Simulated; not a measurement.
# V_O (site 1) (0) in a 56-atom cell of NbPO5 (P4/nmm), part 2 of 2

Wanted: the geometry of V_O (site 1) at charge 0 in NbPO5 (P4/nmm), and the states that it brings. We take a cell of 56 host atoms with 1 O taken out.

Plane-wave PAW DFT, PBEsol; relaxation and single points of a defect supercell.

So far: Set-up; Relaxing the atoms, PBEsol.

### Step 3. Single point

Level of this step: plane-wave PAW DFT, PBEsol; single point of a neutral defect supercell on the structure relaxed with PBEsol.

The relaxed structure is kept and the sampling changed to a 2×2×2 shifted mesh. This run also reports how far each state near the gap is spread.

The sampling is now a 2×2×2 shifted mesh.

Input file q0.point/input.yaml:

```yaml
crystal:
  checkpoint: "../q0.relax.run"
  host: checkpoint
basis:
  ecutwfc: 420
  xc_grid: 2
hamiltonian:
  xc: pbesol
kpoints:
  mp_grid: { grid: [2, 2, 2], shift: [0.5, 0.5, 0.5] }
scf:
  occupations: { method: fermi_dirac, width: 0.01 }
  max_iter: 80
output:
  forces: true
  eigenvalues: true
  charged_corrections:
    epsilon: [4.22, 4.22, 4.06]
    static_epsilon: [14.19, 14.19, 7.81]
    defect_position: [0.596732, 0.403268, 0.644884]
  eigenstates: { localisation: true }
  populations: true
  band_densities: [{ bands: [v1, v1] }, { bands: [c1, c1] }]
  write_density: true
  write_potential: true
  volumetric_format: npy
checkpoint:
  read: "../q0.relax.run"
  write: "../q0.point.run"
  compress: false
  write_wavefunctions: false
  write_every: 100000
```

Started as:

```console
dft run input.yaml --threads 4 --pin off --max-ram 6594MiB --backend cpu --events-out ev --progress --plain --runs-dir out
```

Numbers of over 12 decimals in the logs are rounded to 6 here.

The program printed:

```text
[...]
crystal.checkpoint: the structure is that of <dir>, a `relax` run, at its step 10: its result, under pbesol at a charge of 0 e; 55 atoms read, 0 with a starting moment; crystal.structure_sha256 for this input is
[...]
Crystal: 55 atoms, lattice volume = 677.446 Å³
Basis set: ecut = 420 eV, 13311 PW (Γ), exchange–correlation on 128×128×120 points (8 copies of the dense FFT grid, shifted against one another)
Bands: 244, of which v1, the nominal top of the filled ones, is band 189 counted from 1 (188 counted from 0)
Symmetry: 1 space group operations
[...]
k-points: 4 of 8 (time reversal used)
[...]
Stability of the state it starts from, as read at its close in the unpolarized treatment: not read negative (Ritz values of 1 − χ₀K, real part plus size of imaginary part, from 1.1 to 1.2, by its mixing steps under no symmetry)
[...]
iter 1 solved again at ethr=2.85e-5 eV; its pass at ethr=3.10e-3 eV (dr2=1.08e-1 eV) is discarded
[...]
SCF iter   9: F=-63794.219263 eV  HF=-63794.219263 eV  |F-HF|=2.67e-8  |Δ(HF+E_count)|=   1.33e-7  Δρ=3.59e-6  dr2=9.21e-8  ethr=2.65e-11  ⟨swp⟩=15.5  Hψ=7415  notcnv=0
SCF 1 converged in 9 iterations: F = -63794.219263 eV  dr2 = 9.21e-8
[...]
SCF converged after 9 iterations
Free energy (F): -63794.219263 eV
[...]
Internal energy: -63794.219263 eV  (E = F + TS)
E sigma→0 (E₀):  -63794.219263 eV
Fermi energy:    7.487914 eV
[...]
--- Forces (eV/Å), atoms counted from 1 ---
  atom   1  Nb    -0.51707781     0.02035200     0.38574017
  atom   2  Nb    -0.71910649    -0.00447668     0.07617289
  [... 9 atoms left out ...]
  atom  12  O      0.00153196    -0.00236966     0.02005896
  [... 3 atoms left out ...]
  atom  16  O      0.67955287     0.00546737    -0.07463405
  [... 13 atoms left out ...]
  atom  30  Nb    -0.77516158    -0.00703381     0.06720665
  [... 3 atoms left out ...]
  atom  34  P      0.01309174     0.00047428    -0.00608082
  [... 2 atoms left out ...]
  atom  37  O     -0.00787463     0.08364373     0.06780937
  [... 2 atoms left out ...]
  atom  40  O     -0.00612577    -0.08310274     0.06744761
  [... 3 atoms left out ...]
  atom  44  O      0.63964136     0.00332876    -0.06223402
  [... 6 atoms left out ...]
  atom  51  O      0.02314307     0.02875125    -0.03285603
  [... 1 atom left out ...]
  atom  53  O      0.02071288    -0.02626048    -0.03295550
  atom  54  O      0.03316879    -0.00025021     0.05137237
  [... 1 atom left out ...]
  max |Σ_I F_I| component: 1.17e-4 eV/Å
--- Band table (eV) ---
[...]
[... further k-points left out ...]
--- Löwdin populations: 55 sites ---
  site symbol       q [e]
     0     Nb     11.4438
     1     Nb     11.4341
  [... 9 atoms left out ...]
    11      O      6.6903
  [... 3 atoms left out ...]
    15      O      6.4985
  [... 13 atoms left out ...]
    29     Nb     11.5248
  [... 3 atoms left out ...]
    33      P      3.5861
  [... 2 atoms left out ...]
    36      O      6.6389
  [... 2 atoms left out ...]
    39      O      6.6387
  [... 3 atoms left out ...]
    43      O      6.5019
  [... 6 atoms left out ...]
    50      O      6.6761
  [... 1 atom left out ...]
    52      O      6.6761
    53      O      6.6378
  [... 1 atom left out ...]
  spilling = 0.010697 (of n_electrons = 378.000000)
--- Band densities, each state counted as filled ---
  window                                       electrons  max residual (eV)  cut levels
  bands: [v1, v1]                               2.000000             3.1e-9           0
  bands: [c1, c1]                               2.000000             8.0e-5           0
```

Run time: 48 s. Hardware: 4 threads of Arm Neoverse V2, shared host; peak memory 3.1 GiB; 3.1 min of CPU time.

Under PBEsol at a 2×2×2 shifted mesh the largest force component on this structure is 0.78 eV/Å, so it isn't at rest in these settings.

States next to the filling edge at the first k-point, on the run's own zero (eigenstates.tsv). The participation number counts the atoms that a state is spread over, of 55; bands count from 0.

```csv
spin,band,energy (eV),occupation,participation,largest share on,share
both,183,5.185,2.00,28.8,O39,0.07
both,184,5.234,2.00,22.3,O38,0.10
both,185,5.250,2.00,28.9,O49,0.09
both,186,5.304,2.00,28.6,O17,0.06
both,187,5.395,2.00,18.5,O49,0.11
both,188,6.153,2.00,5.6,P34,0.37
both,189,8.860,0.00,4.9,Nb30,0.42
both,190,8.907,0.00,6.8,Nb2,0.34
both,191,8.965,0.00,7.0,Nb4,0.30
both,192,8.977,0.00,6.0,Nb1,0.35
both,193,9.126,0.00,10.6,Nb29,0.20
```

Under PBEsol at the first k-point of a 2×2×2 shifted mesh, the highest filled state is spread over 6 of 55 atoms, and the lowest empty one, 2.71 eV above it, is spread over 5 of 55 atoms.

Löwdin populations of the atoms near the centre, and their excess over far atoms of the same element, which can also hold differences between inequivalent host sites (the log counts sites from 0):

```csv
atom,distance from the centre (Å),electrons,excess
P34,1.21,3.586,0.786
Nb30,2.04,11.525,0.081
O40,2.38,6.639,-0.016
O37,2.38,6.639,-0.016
O54,2.43,6.638,-0.017
O16,2.50,6.498,-0.156
O51,2.70,6.676,0.021
O44,2.71,6.502,-0.153
```

Smooth density of the highest filled band in the ab plane at fractional z = 0.642, through the centre, with atoms of Nb and O within 0.45 Å of it.

Ten steps, logarithmic in the rise over the least value, from '_' (0.00 Å⁻³) to '@' (0.36 Å⁻³), each cell a mean:
```
____________________________________________________
__..::..__________....______________________________
____..::..__________....____________________________
____....____________________________________________
__________........__________________________________
__________....::..__________________________________
__________..::::..::::..____________________________
__________......==++==::____________________________
____..________::==**##==--..________________________
____....______..--**##%%**::......__________________
______..__________..##@@**::==++==::..______________
__________________..--==::**##%%**++--..____....____
______________________::++%%@@@@%%**==::__..----..__
______________________--**@@@@@@%%**++::__..++++::..
..____________________--**%%%%%%%%**++--__..::==++--
______________________::==**######**++--______::--::
______________________..::--==++++++==::::::____..__
__________________________..::------::----..________
____________________________________::--::::________
____________________________::::..__....::::__....__
__________________________::==++::__________--==::__
__________________________..--==++::________--==::..
______________________________--==::..______....::..
______________________________......____________....
```
Columns run along a (9.1 Å), rows up along b (9.1 Å). Atoms in or near the plane, at fractional coordinates: Nb at (0.26, 0.74), Nb at (0.76, 0.24), O at (0.24, 0.25), O at (0.75, 0.76), O at (0.10, 0.90), O at (0.41, 0.90), O at (0.89, 0.41), O at (0.10, 0.59), O at (0.59, 0.10), O at (0.41, 0.59), O at (0.90, 0.10).

Smooth density of the lowest empty band in the ab plane at fractional z = 0.642, through the centre, with atoms of Nb and O within 0.45 Å of it.

Ten steps, logarithmic in the rise over the least value, from '0' (0.00 Å⁻³) to '9' (0.40 Å⁻³), each cell a mean:
```
00010000001002332100002221
00121000012101221000001111
01210012111210100000000000
01100144200000000000000000
00001145200000000000000000
00024433331000000000000000
00024432331000000000000000
00012133100000000000000000
01110022100210000000000000
01210011012210000000000000
00120000012100000000001100
11000000001000000000012210
32100000000000000111025512
43100000000000000233227655
32100000000000000256624565
21000000000000111169951232
00000000000000235669955410
00000000000000147998898630
00000000000000036998888520
11000000000012333459944222
31000000000013673158841475
32100000000013465135425665
22100000000000366201115741
01000000000002344200013431
```
Columns run along a (9.1 Å), rows up along b (9.1 Å). Atoms in or near the plane, at fractional coordinates: Nb at (0.26, 0.74), Nb at (0.76, 0.24), O at (0.24, 0.25), O at (0.75, 0.76), O at (0.10, 0.90), O at (0.41, 0.90), O at (0.89, 0.41), O at (0.10, 0.59), O at (0.59, 0.10), O at (0.41, 0.59), O at (0.90, 0.10).

Electrostatic potential energy in the ab plane at fractional z = 0.642, through the centre, with atoms of Nb and O within 0.45 Å of it. With pseudopotentials it is smooth inside the atoms' cores, unlike the true potential.

Ten even steps from '0' (-49 eV) to '9' (13 eV), each cell a mean:
```
76669999986677889999999987
74126999941158899999999998
84115888831159999999999999
97447766764589999999999999
99987311378999999974589999
99985000058999999952379999
99985100058999999964589999
99877311377899999998999999
96336766753379999999999999
83015888840148999999999999
75237999962257789999999988
77789999997765579999999987
78899999999864579999996457
88999999999876789999972126
99999999999998999988872137
99999999999999999865566579
99999656999999998620037899
99998423899999998400005899
99999535899999998500015899
99999888999999866631146789
99999999999998422676674237
89999999999997301698883015
78999999999887534899995336
67899999999877789999999877
```
Columns run along a (9.1 Å; values clipped at the 3rd and 97th percentile), rows up along b (9.1 Å). Atoms in or near the plane, at fractional coordinates: Nb at (0.26, 0.74), Nb at (0.76, 0.24), O at (0.24, 0.25), O at (0.75, 0.76), O at (0.10, 0.90), O at (0.41, 0.90), O at (0.89, 0.41), O at (0.10, 0.59), O at (0.59, 0.10), O at (0.41, 0.59), O at (0.90, 0.10).

### Step 4. Outcome

```
charge                                                                 : 0
total moment                                                           : none, the run has no spin polarisation
energy gained in the first finished relaxation of this state as set up : 2.56 eV, from the randomly displaced start
largest displacement from the ideal sites                              : 0.36 Å
atoms nearest to the centre                                            : P 1.21, Nb 2.04, O 2.38, O 2.38, O 2.43, O 2.50 Å
highest filled state at the first k-point                              : spread over 6 of 55 atoms
lowest empty state at the first k-point                                : 2.71 eV above it, spread over 5 of 55 atoms
```

**Reading.** At charge 0 the cell relaxes by 2.56 eV from its start (a figure that depends in part on that start) in its first finished relaxation; after the last one (PBEsol) atoms stand up to 0.36 Å from the ideal sites; at the first k-point the highest filled state is spread over 6 of 55 atoms and the lowest empty one lies 2.71 eV above it. The energy fell by 2.563 eV from the randomly displaced start; against the sites as typed, O16 ends farthest off, by 0.36 Å, once the mean shift is taken out. What this leaves open: the images are only 8.1 Å apart; PBEsol makes the gap too small and tends to spread out bound carriers; force components of up to 0.78 eV/Å remain in a run at the final settings.

[Logs are printed without paths, hosts, clocks, repeated set-up lines and the standing remarks that a program may print on its own settings, such as how far it seeks lower states.]

[Hosts, paths, dates, database ids (printed as entryN), source tags and the programs' standing remarks are cut or masked in the printed files.]

[A defect's name tells the site on which it was built; relaxed atoms can leave that site.]

[For some hosts the program warned that the k-mesh of the response run may be too coarse for force constants and the static dielectric constant; such warnings are not shown here.]
